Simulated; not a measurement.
# Effective band structure of BN with a B vacancy, part 4 of 4

Wanted: the spectral function A(k,E) of BN with a B vacancy along the parent's path.

DFT, PBE, plane-wave PAW, default files, scalar-relativistic.

So far, gap on the path (eV): step 2 (the host crystal) 5.22.

The database entry behind the starting cell has ideal inner coordinates that were not refined, so it need not match the best structure at ambient conditions.

## Step 4: Unfolding onto the small cell (continued)

Shapes are the site's partial DOS without matrix elements, which overweights lines from ligand s bands. The intensity by emission energy less the core level's binding energy, zero at the Fermi level; read off at these points; 7 of 8 lines; values in % of the unpolarised maximum:

```csv
emission energy less the core level's binding energy (eV),N K,"N K, E along x","N K, E along y","N K, E along z",B K,"B K, E along x","B K, E along y"
-22.0,0.194,0.194,0.194,0.195,1.30,1.29,1.29
-21.0,0.315,0.314,0.314,0.316,2.71,2.70,2.70
-20.0,0.917,0.913,0.915,0.924,11.0,10.9,11.0
-19.0,1.84,1.83,1.82,1.86,22.6,22.3,22.3
-18.0,2.76,2.74,2.81,2.73,33.8,33.2,34.1
-17.0,3.38,3.40,3.47,3.26,46.9,46.0,47.3
-16.0,3.15,3.15,3.11,3.19,65.8,64.8,65.0
-15.0,2.12,2.19,2.19,1.97,70.9,74.1,73.4
-14.0,0.919,0.924,0.931,0.902,12.1,12.5,12.7
-13.0,0.961,0.945,0.946,0.993,3.74,3.79,3.80
-12.0,1.53,1.47,1.47,1.66,2.68,2.63,2.63
-11.0,4.34,3.51,3.54,5.98,4.40,3.56,3.59
-10.0,29.3,28.9,28.5,30.4,25.1,22.4,22.0
-9.0,54.8,55.5,53.8,55.2,50.1,51.7,50.7
-8.0,48.4,50.3,51.8,43.1,46.6,48.5,48.9
-7.0,51.8,51.2,51.4,52.9,53.2,52.7,52.9
-6.0,57.0,58.3,57.2,55.5,60.5,62.1,60.7
-5.0,73.5,79.8,79.6,61.0,81.7,91.5,89.3
-4.0,92.7,86.2,87.1,105,98.0,91.9,93.3
-3.3,99.6,88.0,88.0,123,99.1,85.0,86.0
-3.0,98.1,93.3,91.7,109,92.0,87.0,84.5
-2.0,59.7,61.6,61.8,55.7,40.0,42.4,41.7
-1.0,38.8,39.8,39.3,37.3,10.9,12.8,12.5
0.0,4.78,5.53,5.58,3.07,1.49,1.59,1.61
1.0,1.12,1.15,1.15,1.06,0.704,0.709,0.709
```

Shapes are the site's partial DOS without matrix elements, which overweights lines from ligand s bands. Emission peaks, by row, the first 40 of 43 rows:

```csv
line,energy (eV),height (%)
N K,-9,55
N K,-3.25,100
N K,-1.9,60.11
"N K, E along x",-9.05,55.92
"N K, E along x",-7.9,50.53
"N K, E along x",-3.8,86.94
"N K, E along x",-2.95,94.12
"N K, E along x",-1.85,62.41
"N K, E along x",-0.6,37.49
"N K, E along y",-9.05,54.14
"N K, E along y",-7.95,52
"N K, E along y",-6.5,56.62
"N K, E along y",-5.05,79.91
"N K, E along y",-2.95,92.47
"N K, E along y",-1.9,62.02
"N K, E along y",-0.6,37.64
"N K, E along z",-8.85,56.43
"N K, E along z",-7.2,53.55
"N K, E along z",-3.25,123.7
"N K, E along z",-1.9,56.03
"N K, E along z",-0.85,37.98
B K,-15.25,76.08
B K,-9,50.25
B K,-6.4,60.43
B K,-3.8,100
B K,-3.35,99.44
"B K, E along x",-15.2,78.88
"B K, E along x",-9,51.92
"B K, E along x",-8.05,48.58
"B K, E along x",-6.45,62.81
"B K, E along x",-4.45,93.89
"B K, E along x",-2.95,87.43
"B K, E along y",-15.2,78.03
"B K, E along y",-9,50.92
"B K, E along y",-7.95,49.04
"B K, E along y",-6.5,62.73
"B K, E along y",-5.05,89.48
"B K, E along y",-4.25,93.47
"B K, E along y",-2.95,84.74
"B K, E along z",-15.35,71.71
```

Recipe: projected DOS times atomic cross section and asymmetry factor (linear light, 30° from the polarisation), occupied states only, Fermi edge at 77 K, a Lorentzian width of 0.2 eV growing by 0.03 eV per eV of binding energy, and a resolution of 0.45 eV. Curves are cut 10 eV under the photon energy, above any shell that the free atom's threshold puts out of reach, or at the lower edge of the window: 11.2 eV at 21.2 eV, 22.4 eV at 100 eV, 22.4 eV at 400 eV, 22.4 eV at 1486.7 eV and 22.4 eV at 5414.7 eV. Matrix elements of the solid and inelastic losses aren't modelled, nor non-dipole terms, which matter above 3 keV.

How the area divides among the shells (%):

```csv
shell,21.2 eV,100 eV,400 eV,1486.7 eV,5414.7 eV
B 2s,2.5,7.2,10.0,10.1,9.0
B 2p,15.7,4.4,1.3,0.3,0.1
N 2s,0.0,28.5,63.2,82.1,89.0
N 2p,81.7,60.0,25.5,7.5,1.9
```

Cross sections used, in Mb an electron:

```csv
shell,21.2 eV,100 eV,400 eV,1486.7 eV,5414.7 eV
B 2s,0.80,0.12,0.0049,1.4e-4,2.8e-6
B 2p,1.6,0.027,3.2e-4,2.4e-6,1.4e-8
N 2s,-,0.23,0.016,5.8e-4,1.4e-5
N 2p,3.1,0.17,0.0026,2.8e-5,1.8e-7
```

States with weight above 0.08 nearest the zero at Γ of the zone, within the window kept, -7.0 to 6.0 eV (levels that the program groups as degenerate share a row):

```csv
E (eV),"weight, total",spin
-1.37,0.11,down
-1.20,0.42,down
-0.93,0.58,down
-0.92,0.60,down
-0.29,0.86,up
-0.08,0.91,up
-0.07,0.91,up
0.61,0.55,down
0.75,0.65,down
0.75,0.67,down
```

States with weight above 0.08 nearest the zero at A of the zone, within the window kept, -7.0 to 6.0 eV (levels that the program groups as degenerate share a row):

```csv
E (eV),"weight, total",spin
-1.49,0.98,up
-1.49,0.98,up
-1.39,0.77,down
-1.38,0.97,down
-1.38,0.27,down
-0.60,0.67,up
-0.49,0.58,up
0.24,0.10,down
0.62,0.48,down
0.79,0.41,down
```

The largest force component on a free atom is 0.023 eV/Å, so the atoms are at rest for these settings too. At the Fermi level the DOS is 0.23 states/eV a cell, a small value.

## Step 5: Results

```
least gap of the main run, on its meshes and path                                                       : under 0.05 eV or none
weight of the stored levels near the edges (6 eV each way at most) held by levels of under half a state : 62 %, in 29.8 levels a point
strongest listed peak within 13 eV of the zero, at 1486.7 eV                                            : 8.8 eV binding, mostly N 2s
strongest listed peak within 13 eV of the zero, at 21.2 eV                                              : 3.3 eV binding, mostly N 2p
```

In words: In BN with a B vacancy, 13 % of the unfolded weight of the stored levels near the edges (6 eV each way at most) lies in levels of weight 0.8 or more, which follow one band of the small cell, and 62 % in levels under 0.5 (counting the strongest levels, 40 or so a point); close or degenerate levels can share a band's weight without a visible splitting, and the cell has no clear gap on its mesh. The host has a gap, and the smeared DOS stays empty from 1.0 to 3.9 eV (the smearing makes this window narrower than the gap between the levels): the defect puts the Fermi level below it, into the valence band or defect levels near it, as an acceptor does. Semilocal functionals spread such carriers, which in the real crystal may be trapped at the defect. At 21.2 eV the valence spectrum has its highest listed peaks within 10.8 eV at 3.3 eV (N 2p) and 8.9 eV (N 2p). At 1486.7 eV the valence spectrum has its highest listed peaks within 13 eV at 4.5 eV (mixed, N 2s leading) and 8.8 eV (N 2s), and the deeper N 2s line at 15.3 eV is higher still. The shell named is the one with most of the intensity, cross sections included, not always the one with most states there. The state is magnetic, reached from one typed start; no other magnetic start was tried. Point labels of the unfolded spectra are those of the small cell's ideal zone; band tables of other cells use their own zones, and a strained cell shifts the points a little. One cell of 31 atoms and one direction of each star were sampled; over many such cells the split levels would merge into broadened bands.

Wall times of the underlying runs (cutoff 420 eV), all on 2 threads of Arm Neoverse V1, shared host:

| run | level | formula | atoms | k-mesh | dense mesh | wall time |
| --- | --- | --- | --- | --- | --- | --- |
| SCF, bands and DOS | PBE | BN | 4 | 12×12×6 | 18×18×10 | 6 s |
| relaxation of atoms | PBE, spin-polarised | B15N16 | 31 | 4×4×4 | – | 3.2 min |
| SCF, states at listed k-points and DOS | PBE, spin-polarised | B15N16 | 31 | 4×4×4 | – | 4.6 min |

[Logs are printed without paths, hosts, clocks, repeated set-up lines and the standing remarks that a program may print on its own settings, such as how far it seeks lower states.]

[Hosts, paths, dates, database ids (printed as entryN), source tags and the programs' standing remarks are cut or masked in the printed files.]

[Maps of the electrostatic potential energy from the program leave out the sawtooth potential of an applied field or a dipole correction, so their vacuum need not be flat; work functions include it.]
